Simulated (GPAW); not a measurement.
# FeB (Cmcm): the B K absorption edge, part 2 of 2

Aim: the dependence of the B K near-edge features of FeB (Cmcm) on volume.

GPAW 26.7.0; X-ray absorption from dipole matrix elements to empty bands, plane-wave PAW LDA.

So far. Step 8 (Spectrum with XCH, B atom 3): This run also has another mesh (5×5×5 against 5×5×4), so the 10 % r.m.s. difference can't be laid on the changed setting alone. The highest intensity below 16 eV goes from 7.1 eV (1.52) to 7.6 eV (1.46).

**10. Spectrum with XCH, B atom 3**

Changed against the first core-hole run: volume scale from 1 to 0.97.

Input file xas.py:

```python
import numpy as np
from ase import Atoms
from ase.parallel import parprint, paropen
from gpaw import GPAW, PW, FermiDirac, Mixer, MixerDif, setup_paths
from gpaw.test import gen
setup_paths.insert(0, '.')
gen('B', name='fch1s', xcname='LDA', corehole=(1, 0, 1), write_xml=True)
from gpaw.mpi import world
world.barrier()

atoms = Atoms('Fe8B8',
    cell=[[1.43777899, -3.7535907, 2.89126627],
     [1.43777899, 3.7535907, 2.89126627],
     [-5.75111597, 0, 0]],
    scaled_positions=[[0.77076986, 0.47923014, 0.8125],
     [0.27076986, 0.97923014, 0.0625],
     [0.77076986, 0.47923014, 0.3125],
     [0.27076986, 0.97923014, 0.5625],
     [0.72923014, 0.02076986, 0.9375],
     [0.22923014, 0.52076986, 0.1875],
     [0.72923014, 0.02076986, 0.4375],
     [0.22923014, 0.52076986, 0.6875],
     [0.05839026, 0.19160974, 0.8125],
     [0.55839026, 0.69160974, 0.0625],
     [0.05839026, 0.19160974, 0.3125],
     [0.55839026, 0.69160974, 0.5625],
     [0.44160974, 0.30839026, 0.9375],
     [0.94160974, 0.80839026, 0.1875],
     [0.44160974, 0.30839026, 0.4375],
     [0.94160974, 0.80839026, 0.6875]],
    magmoms=[4.0, 4.0, 4.0, 4.0, 4.0, 4.0, 4.0, 4.0, 0.0, 0.0, 0.0, 0.0, 0.0, 0.0, 0.0, 0.0],
    pbc=True)
atoms.calc = calc = GPAW(legacy_gpaw=True, mode=PW(430, force_complex_dtype=True), xc='LDA', setups={8: 'fch1s'},
    kpts={'size': (4, 4, 4), 'gamma': True}, occupations=FermiDirac(0.1),
    charge=-1, mixer=MixerDif(0.05, 8, 50), maxiter=150,
    convergence={'density': 0.0001, 'eigenstates': 1e-6}, txt='scf.txt')
energy = atoms.get_potential_energy() + calc.get_reference_energy()
ef = calc.get_fermi_level()
out = dict(energy=energy, fermi=ef, forces=atoms.get_forces().tolist(), magmoms=atoms.get_magnetic_moments().tolist())
parprint(f'all-electron energy {energy:.4f} eV, Fermi level {ef:.4f} eV')
ev = np.array([[calc.get_eigenvalues(k, s) for k in range(len(calc.get_ibz_k_points()))] for s in range(calc.get_number_of_spins())])
out['homo'], out['lumo'], out['counts'] = ev[ev < ef].max(), ev[ev > ef].min(), sorted(set((ev < ef).sum((0, 2)).tolist()))
out['filled'] = (ev[:, 0] < ef).sum(1).tolist()

from ase.units import Ha
from gpaw.xas import dipole_matrix_elements
nb = int(calc.get_number_of_electrons() / 2) + 117
top, nb = nb, nb + 8 + nb // 12
nscf = calc.fixed_density(kpts={'size': (5, 5, 5), 'gamma': True}, nbands=nb,
    convergence={'bands': top, 'eigenstates': 5e-3}, maxiter=60, txt='nscf.txt')
cell = atoms.cell.array
ops = [cell.T @ U.T @ np.linalg.inv(cell.T) for U in nscf.wfs.kd.symmetry.op_scc]
E = np.arange(-6, 34, 0.1)
fwhm = np.interp(E, [4, 25], [0.9, 3.5])
Y, X, zero, highest = 0, 0, 1e9, 1e9
for spin in range(nscf.get_number_of_spins()):
    wfs = nscf.wfs
    mine = wfs.bd.get_slice()  # this rank's bands
    A = dipole_matrix_elements(wfs.setups[8])
    eps = np.zeros((wfs.kd.nibzkpts, nb))
    d = np.zeros((3, A.shape[1], wfs.kd.nibzkpts, nb), complex)
    for kpt in wfs.kpt_u:
        if kpt.s == spin and 8 in kpt.P_ani:
            eps[kpt.k, mine] = kpt.eps_n * Ha
            d[:, :, kpt.k, mine] = (kpt.weight * wfs.nspins / 2) ** 0.5 * np.inner(A, kpt.P_ani[8])
    world.sum(eps)
    world.sum(d)
    T = np.einsum('amkn,bmkn->abkn', d, d.conj()).real
    T = sum(np.einsum('ai,ijkn,bj->abkn', R, T, R) for R in ops) / len(ops)
    empty = eps > ef
    zero, highest = min(zero, eps[empty].min()), min(highest, eps[:, top - 1].min())
    lines = [(eps, T, empty)] if spin == 0 else lines + [(eps, T, empty)]
for eps, T, empty in lines:
    f = np.einsum('aakn->akn', T).reshape(3, -1)
    x = eps.ravel() - zero
    w = np.interp(x, E, fwhm) / 2.35482
    g = np.exp(-0.5 * ((E[:, None] - x) / w) ** 2) / (w * (2 * np.pi) ** 0.5)
    Y = Y + (f * empty.ravel()) @ g.T
    X = X + (f * ~empty.ravel()) @ g.T
out.update(E=E.round(2).tolist(), xas=Y.tolist(), xes=X.tolist(), zero=zero, valid=highest - zero, nk=len(eps), nb=nb)
for i in range(0, len(E), 10):
    parprint(f'{E[i]:7.2f}', *(f'{v:10.3e}' for v in Y[:, i]))
import json
with paropen('out.json', 'w') as f:
    json.dump(out, f)
```

On the command line:

```
$ OMP_NUM_THREADS=1 mpirun -n 4 gpaw python xas.py
```

Elapsed: 8.2 min, on 4 MPI ranks of Arm Neoverse V1, shared host; peak memory 0.87 GiB.

| E (eV) | first run | this run |
| --- | --- | --- |
| -2.0 | 0.00 | 0.00 |
| -1.0 | 0.00 | 0.00 |
| 0.0 | 0.38 | 0.38 |
| 1.0 | 1.04 | 1.01 |
| 2.0 | 1.35 | 1.31 |
| 3.0 | 1.41 | 1.42 |
| 4.0 | 1.17 | 1.21 |
| 5.0 | 0.79 | 0.83 |
| 6.0 | 0.86 | 0.77 |
| 7.0 | 1.51 | 1.37 |
| 8.0 | 1.17 | 1.26 |
| 9.0 | 1.18 | 1.13 |
| 10.0 | 1.22 | 1.20 |
| 11.0 | 1.24 | 1.22 |
| 12.0 | 1.02 | 1.09 |
| 13.0 | 0.93 | 0.93 |
| 14.0 | 0.88 | 0.88 |
| 15.0 | 0.77 | 0.82 |
| 16.0 | 0.78 | 0.77 |
| 17.0 | 0.79 | 0.78 |
| 18.0 | 0.70 | 0.75 |
| 19.0 | 0.62 | 0.66 |
| 20.0 | 0.56 | 0.59 |
| 21.0 | 0.47 | 0.52 |
| 22.0 | 0.37 | 0.42 |
| 23.0 | 0.32 | 0.34 |
| 24.0 | 0.33 | 0.32 |
| 25.0 | 0.37 | 0.35 |
| 26.0 | 0.41 | 0.39 |
| 27.0 | 0.46 | 0.43 |
| 28.0 | 0.52 | 0.49 |
| 29.0 | 0.57 | 0.54 |
| 30.0 | 0.58 | 0.58 |
| 31.0 | 0.55 | 0.57 |

This run also has another mesh (5×5×5 against 5×5×4), so the 5 % r.m.s. difference can't be laid on the changed setting alone. The highest intensity below 16 eV goes from 7.1 eV (1.52) to 7.4 eV (1.49).

The photon energy of the zero moves by -0.05 eV.

**11. The volumes side by side**

| volume | nearest distance (Å) | shift of the zero (eV) | maximum 1 (eV above own zero) | maximum 2 (eV above own zero) | maximum 3 (eV above own zero) |
| --- | --- | --- | --- | --- | --- |
| 0.91 | 1.721 | -0.15 | 3.0 | 7.9 | 11.4 |
| 0.94 | 1.740 | -0.10 | 2.9 | 7.6 | 11.2 |
| 0.97 | 1.758 | -0.05 | 2.8 | 7.4 | 11.0 |
| 1 | 1.776 | +0.00 | 2.7 | 7.1 | 10.7 |

The curves, each shifted by its zero's change so that they share one photon-energy axis, counted from the zero at V × 1:

| E (eV) | V × 0.91 | V × 0.94 | V × 0.97 | V × 1 |
| --- | --- | --- | --- | --- |
| -2.0 | 0.00 | 0.00 | 0.00 | 0.00 |
| -1.0 | 0.01 | 0.01 | 0.01 | 0.00 |
| 0.0 | 0.50 | 0.47 | 0.42 | 0.38 |
| 1.0 | 0.98 | 1.00 | 1.02 | 1.04 |
| 2.0 | 1.26 | 1.29 | 1.32 | 1.35 |
| 3.0 | 1.41 | 1.41 | 1.41 | 1.41 |
| 4.0 | 1.25 | 1.23 | 1.19 | 1.17 |
| 5.0 | 0.89 | 0.85 | 0.82 | 0.79 |
| 6.0 | 0.73 | 0.74 | 0.79 | 0.86 |
| 7.0 | 1.08 | 1.25 | 1.39 | 1.51 |
| 8.0 | 1.38 | 1.32 | 1.24 | 1.17 |
| 9.0 | 1.08 | 1.10 | 1.14 | 1.18 |
| 10.0 | 1.16 | 1.18 | 1.20 | 1.22 |
| 11.0 | 1.18 | 1.20 | 1.22 | 1.24 |
| 12.0 | 1.14 | 1.11 | 1.08 | 1.02 |
| 13.0 | 0.97 | 0.94 | 0.93 | 0.93 |
| 14.0 | 0.89 | 0.89 | 0.88 | 0.88 |
| 15.0 | 0.85 | 0.84 | 0.82 | 0.77 |
| 16.0 | 0.79 | 0.78 | 0.77 | 0.78 |
| 17.0 | 0.77 | 0.78 | 0.78 | 0.79 |
| 18.0 | 0.78 | 0.77 | 0.75 | 0.70 |
| 19.0 | 0.74 | 0.69 | 0.65 | 0.62 |
| 20.0 | 0.65 | 0.61 | 0.58 | 0.56 |
| 21.0 | 0.58 | 0.55 | 0.52 | 0.47 |
| 22.0 | 0.52 | 0.47 | 0.42 | 0.37 |
| 23.0 | 0.42 | 0.37 | 0.34 | 0.32 |
| 24.0 | 0.35 | 0.33 | 0.33 | 0.33 |
| 25.0 | 0.34 | 0.34 | 0.35 | 0.37 |
| 26.0 | 0.36 | 0.38 | 0.39 | 0.41 |
| 27.0 | 0.40 | 0.41 | 0.44 | 0.46 |
| 28.0 | 0.43 | 0.46 | 0.49 | 0.52 |
| 29.0 | 0.48 | 0.51 | 0.55 | 0.57 |
| 30.0 | 0.53 | 0.56 | 0.58 | 0.58 |

**12. What came out**

```
absorber and edge                                    : B K, atom 3 of the ground-state input (counted from 1)
surroundings                                         : 2 B at 1.78 Å, 4 Fe at 2.15 Å, 2 Fe at 2.17 Å and 1 Fe at 2.18 Å (9-fold, site symmetry m2m)
highest intensity below 16 eV                        : 7.1 eV above the zero, height 1.52
photon energy of the zero (spin-polarised hole, raw) : 185.5 eV (LDA puts this hole about 2 eV below PBE, itself good to a few eV)
```

What this shows: From V × 0.91 to V × 1 the nearest distance grows by 0.055 Å and the zero moves by +0.15 eV. Above their own zero, the maxima move from 3.0 to 2.7 eV, from 7.9 to 7.1 eV and from 11.4 to 10.7 eV. The meshes differ between volumes, which adds to the changes. The B K edge of atom 3, with 2 B at 1.78 Å, 4 Fe at 2.15 Å, 2 Fe at 2.17 Å and 1 Fe at 2.18 Å (9-fold, site symmetry m2m), has its highest intensity of the first 16 eV at 7.1 eV above the zero, near 193 eV in photon energy (LDA puts this hole about 2 eV below PBE, itself good to a few eV), 1.5 times the mean level of the first 20 eV (Gaussian full width 0.9 eV up to 4 eV, rising linearly to 3.5 eV at 25 eV). At the B K edge of atom 3 polarisation matters most near 4.0 eV, where the curves differ by 2.5 on this scale. The hole lies in one spin channel, while the script sums the empty states of both and takes the lower zero; where the two channels are split, this blurs and shifts the curve. The spins start ferromagnetically in a simple order, which needn't be the measured one; gap and edge can depend on it. The holes are only 5.0 Å apart, so the shape is probably not converged with cell size; no larger cell was run here. The mesh is coarse (0.30 Å⁻¹ between points), so small maxima may be mesh ripples. The structure is a computed Materials Project entry and may be a hypothetical form.

[Logs are printed without paths, hosts, clocks, repeated set-up lines and the standing remarks that a program may print on its own settings, such as how far it seeks lower states.]

[Hosts, paths, dates, database ids (printed as entryN), source tags and the programs' standing remarks are cut or masked in the printed files.]

[Lists of maxima count a maximum above −3 eV only where it reaches 4 % of the highest in the window and stands out from its surroundings by 2 % of it (1.5 % where it reaches 55 %); shoulders and weaker maxima are passed over, and of the rest the first, up to two pre-edge ones and the few strongest are named.]
